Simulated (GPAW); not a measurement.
# Dielectric function and optical constants of BaZrO3

Wanted: where BaZrO3 starts to absorb, how strongly, and its refractive index.

Method: DFT, PBE, plane-wave PAW (GPAW data sets), scalar-relativistic, RPA, optical limit, in GPAW 26.7.0.

This is a report of a sequence of runs, with most program output left out.

**1. The starting structure**

Symmetry: Pm-3m, No. 221, cubic system. Conventional cell: a = 4.191 Å, b = 4.191 Å, c = 4.191 Å, α = 90.00°, β = 90.00°, γ = 90.00°. Nearest to Ba lie 12 O at 2.96 Å. Nearest to Zr lie 6 O at 2.10 Å. Nearest to O lie 2 Zr at 2.10 Å and 4 Ba at 2.96 Å. Farther neighbours and most contacts between anions are not listed.

**2. Ground state**

First the ground state: is it a metal or has it a gap?

This step: DFT, PBE, plane-wave PAW (GPAW data sets), scalar-relativistic, ground state (GPAW 26.7.0).

gs.py

```python
from ase import Atoms
from ase.dft.bandgap import bandgap
from gpaw import GPAW, PW, FermiDirac

atoms = Atoms(['Ba', 'Zr', 'O', 'O', 'O'],
              cell=[[4.191340000000, 0.000000000000, 0.000000000000],
                    [0.000000000000, 4.191340000000, 0.000000000000],
                    [0.000000000000, 0.000000000000, 4.191340000000]],
              scaled_positions=[[0.000000000000, 0.000000000000, 0.000000000000],
                                [0.500000000000, 0.500000000000, 0.500000000000],
                                [0.500000000000, 0.500000000000, 0.000000000000],
                                [0.500000000000, 0.000000000000, 0.500000000000],
                                [0.000000000000, 0.500000000000, 0.500000000000]],
              pbc=[True, True, True])
atoms.calc = GPAW(mode=PW(500), xc='PBE', kpts={'size': (5, 5, 5), 'gamma': True},
                  occupations=FermiDirac(0.05), maxiter=150, txt='gs.txt')
print('energy (eV)', atoms.get_potential_energy())
print('Fermi level (eV)', atoms.calc.get_fermi_level())
print('valence electrons', atoms.calc.get_number_of_electrons())
print('gap (eV)', bandgap(atoms.calc, output=None)[0])
print('direct gap (eV)', bandgap(atoms.calc, direct=True, output=None)[0])
atoms.calc.write('gs.gpw')
```

Started as:

```sh
$ OMP_NUM_THREADS=1 python gs.py
```

Wall time 13 s (1 thread of Arm Neoverse V1, shared host); peak memory 0.16 GiB.

Numbers from this step:

```
energy                 : -40.08 eV
Fermi energy           : 8.201 eV
gap on the k-mesh      : 3.306 eV
direct gap on the mesh : 3.404 eV
electrons              : 40
```

There is a gap, 3.31 eV on this mesh (points off the mesh can give less), so no carriers' term is needed.

**3. Bands for the response**

The response needs many more empty bands than the density does.

This step: DFT, PBE, plane-wave PAW (GPAW data sets), scalar-relativistic, bands at fixed density (GPAW 26.7.0).

nscf.py

```python
from ase.dft.bandgap import bandgap
from gpaw import GPAW, FermiDirac

calc = GPAW('gs.gpw').fixed_density(kpts={'size': (7, 7, 7), 'gamma': True}, nbands=80, convergence={'bands': 74},
                                    occupations=FermiDirac(0.001), txt='nscf.txt')
print('gap (eV)', bandgap(calc, output=None)[0])
print('direct gap (eV)', bandgap(calc, direct=True, output=None)[0])
print('top band over the Fermi level (eV)', min(calc.get_eigenvalues(kpt=k)[73] for k in range(len(calc.get_ibz_k_points()))) - calc.get_fermi_level())
calc.write('full.gpw', mode='all')
```

Started as:

```sh
$ OMP_NUM_THREADS=1 python nscf.py
```

It took 1.7 min on 1 thread; peak memory 0.23 GiB.

This step gave:

| Property | Result |
| --- | --- |
| gap on the k-mesh | 3.259 eV |

**4. Dielectric function, RPA**

Transitions between filled and empty bands, summed over the zone, give the optical response, so mesh, band count and broadening shape it.

The induced potential is part of this response.

This step: DFT, PBE, plane-wave PAW (GPAW data sets), scalar-relativistic, RPA, optical limit (GPAW 26.7.0).

df.py

```python
from gpaw.response.df import DielectricFunction

df = DielectricFunction('full.gpw', frequencies={'type': 'nonlinear', 'domega0': 0.03, 'omega2': 8},
                        ecut=50,
                        eta=0.15,
                        nbands=74,
                        txt='df.txt')
for direction in ['x']:
    df.get_dielectric_function(xc='RPA', direction=direction, filename=f'df_{direction}.csv')
```

Started as:

```sh
$ OMP_NUM_THREADS=1 python df.py
```

The job ended after 17 s (1 thread; peak memory 0.37 GiB).

Read-outs, printed or worked out from the files:

- electronic dielectric constant ε∞, mean over x, y and z (by symmetry where fewer were run): 4.608
- main peak of Im epsilon, first axis: 6.222 eV

Values under the direct gap are tails of Lorentzian lines. The Im ε, E ∥ x by photon energy; read off at these points:

photon energy (eV), Im ε, E ∥ x and a bar:
```
    0.000       0.00 
    0.250       0.01 
    0.500       0.01 
    0.750       0.02 
    1.000       0.02 
    1.250       0.03 
    1.500       0.03 
    1.750       0.04 
    2.000       0.05 
    2.250       0.06 
    2.500       0.08 
    2.750       0.10 
    3.000       0.13 #
    3.250       0.21 #
    3.500       0.38 ##
    3.750       0.52 ##
    4.000       0.79 ###
    4.250       1.12 #####
    4.500       1.87 ########
    4.750       3.07 #############
    4.887       3.66 ###############
    5.000       3.45 ##############
    5.250       2.83 ############
    5.500       3.70 ###############
    5.750       5.33 ######################
    6.000       6.08 #########################
    6.250       7.31 ##############################
    6.500       6.76 ############################
    6.750       4.38 ##################
    7.000       3.61 ###############
    7.250       3.71 ###############
    7.500       4.15 #################
    7.750       5.58 #######################
    7.847       6.18 #########################
    8.000       5.96 ########################
    8.250       4.63 ###################
    8.500       4.07 #################
    8.750       3.72 ###############
    9.000       4.52 ###################
    9.250       5.75 ########################
    9.350       5.87 ########################
    9.500       5.61 #######################
    9.750       4.74 ###################
   10.000       4.89 ####################
   10.250       4.23 #################
   10.500       4.03 #################
   10.750       3.03 ############
   11.000       2.10 #########
   11.250       1.66 #######
   11.500       1.69 #######
   11.750       1.26 #####
   12.000       0.99 ####
   12.250       0.86 ####
   12.500       0.85 ####
   12.750       0.80 ###
   13.000       0.94 ####
   13.250       1.23 #####
   13.500       1.63 #######
   13.599       1.66 #######
   13.750       1.62 #######
```

Re ε, E ∥ x against photon energy:

| photon energy (eV) | Re ε, E ∥ x |
| --- | --- |
| 0.0 | 4.61 |
| 0.5 | 4.62 |
| 1.0 | 4.68 |
| 1.5 | 4.77 |
| 2.0 | 4.91 |
| 2.5 | 5.13 |
| 3.0 | 5.46 |
| 3.5 | 5.96 |
| 4.0 | 6.58 |
| 4.5 | 7.32 |
| 5.0 | 6.11 |
| 5.5 | 7.37 |
| 6.0 | 6.34 |
| 6.5 | 2.37 |
| 7.0 | 2.77 |
| 7.5 | 3.77 |
| 8.0 | 1.99 |
| 8.5 | 1.51 |
| 9.0 | 2.79 |
| 9.5 | 0.485 |
| 10.0 | -0.0693 |
| 10.5 | -1.26 |
| 11.0 | -1.50 |
| 11.5 | -0.714 |
| 12.0 | -0.308 |
| 12.5 | 0.324 |
| 13.0 | 0.861 |
| 13.5 | 0.886 |

Values under the direct gap are tails of Lorentzian lines. Table of Im ε, E ∥ x by photon energy; read off at these points:

| photon energy (eV) | without local fields | with local fields |
| --- | --- | --- |
| 0.000 | 0 | 0 |
| 0.250 | 0.00535 | 0.00505 |
| 0.500 | 0.0108 | 0.0102 |
| 0.750 | 0.0165 | 0.0156 |
| 1.000 | 0.0227 | 0.0214 |
| 1.250 | 0.0294 | 0.0277 |
| 1.500 | 0.0369 | 0.0348 |
| 1.750 | 0.0456 | 0.0429 |
| 2.000 | 0.0559 | 0.0525 |
| 2.250 | 0.0686 | 0.0642 |
| 2.500 | 0.0851 | 0.0794 |
| 2.750 | 0.108 | 0.100 |
| 3.000 | 0.145 | 0.133 |
| 3.250 | 0.229 | 0.207 |
| 3.500 | 0.430 | 0.382 |
| 3.750 | 0.587 | 0.516 |
| 4.000 | 0.913 | 0.791 |
| 4.250 | 1.29 | 1.12 |
| 4.500 | 2.17 | 1.87 |
| 4.750 | 3.49 | 3.07 |
| 4.887 | 4.03 | 3.66 |
| 5.000 | 3.73 | 3.45 |
| 5.250 | 3.07 | 2.83 |
| 5.500 | 4.10 | 3.70 |
| 5.750 | 5.62 | 5.33 |
| 6.000 | 6.11 | 6.08 |
| 6.177 | 7.09 | 7.28 |
| 6.250 | 7.00 | 7.31 |
| 6.500 | 5.94 | 6.76 |
| 6.750 | 3.89 | 4.38 |
| 7.000 | 3.36 | 3.61 |
| 7.250 | 3.63 | 3.71 |
| 7.500 | 4.22 | 4.15 |
| 7.750 | 5.76 | 5.58 |
| 7.847 | 6.36 | 6.18 |
| 8.000 | 6.15 | 5.96 |
| 8.250 | 4.84 | 4.63 |
| 8.500 | 4.40 | 4.07 |
| 8.750 | 4.02 | 3.72 |
| 9.000 | 4.92 | 4.52 |
| 9.250 | 6.18 | 5.75 |
| 9.284 | 6.28 | 5.86 |
| 9.500 | 5.86 | 5.61 |
| 9.750 | 4.90 | 4.74 |
| 10.000 | 5.07 | 4.89 |
| 10.250 | 4.30 | 4.23 |
| 10.500 | 4.03 | 4.03 |
| 10.750 | 3.03 | 3.03 |
| 11.000 | 2.11 | 2.10 |
| 11.250 | 1.69 | 1.66 |
| 11.500 | 1.76 | 1.69 |
| 11.750 | 1.28 | 1.26 |
| 12.000 | 1.01 | 0.993 |
| 12.250 | 0.874 | 0.860 |
| 12.500 | 0.885 | 0.854 |
| 12.750 | 0.828 | 0.804 |
| 13.000 | 0.978 | 0.940 |
| 13.250 | 1.34 | 1.23 |
| 13.500 | 1.76 | 1.63 |
| 13.750 | 1.71 | 1.62 |

Reflectivity at normal incidence, E ∥ x against photon energy; read off at these points:

| photon energy (eV) | reflectivity at normal incidence, E ∥ x (%) |
| --- | --- |
| 0.000 | 13.3 |
| 0.250 | 13.3 |
| 0.500 | 13.3 |
| 0.750 | 13.4 |
| 1.000 | 13.5 |
| 1.250 | 13.7 |
| 1.500 | 13.8 |
| 1.750 | 14.0 |
| 2.000 | 14.3 |
| 2.250 | 14.6 |
| 2.500 | 15.0 |
| 2.750 | 15.5 |
| 3.000 | 16.1 |
| 3.250 | 16.8 |
| 3.500 | 17.6 |
| 3.750 | 18.4 |
| 4.000 | 19.5 |
| 4.250 | 20.6 |
| 4.500 | 22.1 |
| 4.750 | 23.9 |
| 4.793 | 24.0 |
| 5.000 | 22.0 |
| 5.250 | 21.4 |
| 5.500 | 24.7 |
| 5.750 | 26.7 |
| 6.000 | 28.0 |
| 6.250 | 30.5 |
| 6.500 | 30.3 |
| 6.750 | 23.2 |
| 7.000 | 18.4 |
| 7.250 | 18.9 |
| 7.500 | 20.8 |
| 7.750 | 25.6 |
| 8.000 | 28.3 |
| 8.087 | 28.7 |
| 8.250 | 25.9 |
| 8.500 | 21.9 |
| 8.750 | 19.6 |
| 9.000 | 22.1 |
| 9.250 | 27.8 |
| 9.500 | 31.0 |
| 9.750 | 30.2 |
| 10.000 | 30.9 |
| 10.250 | 34.8 |
| 10.500 | 36.5 |
| 10.750 | 40.7 |
| 10.955 | 42.2 |
| 11.000 | 41.9 |
| 11.250 | 34.2 |
| 11.500 | 30.9 |
| 11.633 | 33.2 |
| 11.750 | 32.2 |
| 12.000 | 25.5 |
| 12.250 | 16.7 |
| 12.500 | 9.76 |
| 12.750 | 5.83 |
| 13.000 | 4.79 |
| 13.250 | 5.96 |
| 13.500 | 9.86 |
| 13.750 | 12.1 |

The loss function −Im 1/ε at q → 0, E ∥ x has structure finer than the step of the table below, so its rows give means over 0.5 eV, whole bins alone (the curve runs from 0 to 14.0 eV). Peaks (eV: height): 12.26: 1.17.

Values under the direct gap are tails of Lorentzian lines. Table of loss function −Im 1/ε at q → 0, E ∥ x by energy loss; means over each step:

energy loss (eV), loss function −Im 1/ε at q → 0, E ∥ x and a bar:
```
      0.5       0.00 
      1.0       0.00 
      1.5       0.00 
      2.0       0.00 
      2.5       0.00 
      3.0       0.00 
      3.5       0.01 
      4.0       0.02 #
      4.5       0.03 #
      5.0       0.06 ##
      5.5       0.06 ##
      6.0       0.08 ##
      6.5       0.14 ####
      7.0       0.18 #####
      7.5       0.13 ####
      8.0       0.15 ####
      8.5       0.22 ######
      9.0       0.17 #####
      9.5       0.18 #####
     10.0       0.21 ######
     10.5       0.23 #######
     11.0       0.33 ##########
     11.5       0.52 ###############
     12.0       0.91 ##########################
     12.5       1.03 ##############################
     13.0       0.59 #################
     13.5       0.48 ##############
```

Optical constants at common wavelengths, from n + ik = √ε:

| wavelength (nm) | n | k | R (%) | 1/α |
| --- | --- | --- | --- | --- |
| 1550 | 2.16 | 0.004 | 13.4 | 32 µm |
| 633 | 2.21 | 0.011 | 14.3 | 4.4 µm |
| 532 | 2.25 | 0.015 | 14.7 | 2.8 µm |
| 450 | 2.30 | 0.022 | 15.5 | 1.6 µm |
| 365 | 2.42 | 0.063 | 17.3 | 464 nm |
| 248 | 2.56 | 0.673 | 22.0 | 29 nm |
| 193 | 2.30 | 1.500 | 30.0 | 10 nm |

Below the direct gap, k and the depth come from the tails of the Lorentzian lines, not from transitions.

Rows near the edge hang on the gap, which this functional as a rule makes too small, and phonon-assisted absorption is left out.

**5. Results**

| Quantity | Value |
| --- | --- |
| electronic dielectric constant ε∞, mean over x, y and z (by symmetry where fewer were run) (RPA) | 4.61 |
| main peak of Im epsilon, first axis | 6.22 eV |

In words: At this level (PBE, RPA) BaZrO3 has ε∞ = 4.61 and n = 2.16 at 1550 nm, and Im ε peaks at 6.2 eV. On the mesh the gap is 3.26 eV and the least direct gap 3.40 eV, so on this mesh the band edges lie at different points. Local fields change the static value along x from 4.85 to 4.61 (-5 %). Distinct maxima of Im ε, read by a parabola through the highest points, lie at 6.22 eV (7.4), 7.87 eV (6.2), 9.32 eV (5.9) and 10.06 eV (5.0). Excitons and phonon-assisted transitions are missing; PBE gaps are as a rule too small, which pulls the onset down and ε∞ up. Spin-orbit coupling is left out although heavy atoms are present. The sum runs over mesh points, so small or evenly spaced maxima can still be ripples of the mesh. In this version of GPAW the matrix elements of the optical limit are incomplete, which can lower ε − 1 by up to a tenth where first-row anions or d states rule, and shift it by more in d metals.

[Machine, clock and banner lines and Python warnings are left out of the logs.]

[Logs are printed without paths, hosts, clocks, repeated set-up lines and the standing remarks that a program may print on its own settings, such as how far it seeks lower states.]

[Hosts, paths, dates, database ids (printed as entryN), source tags and the programs' standing remarks are cut or masked in the printed files.]
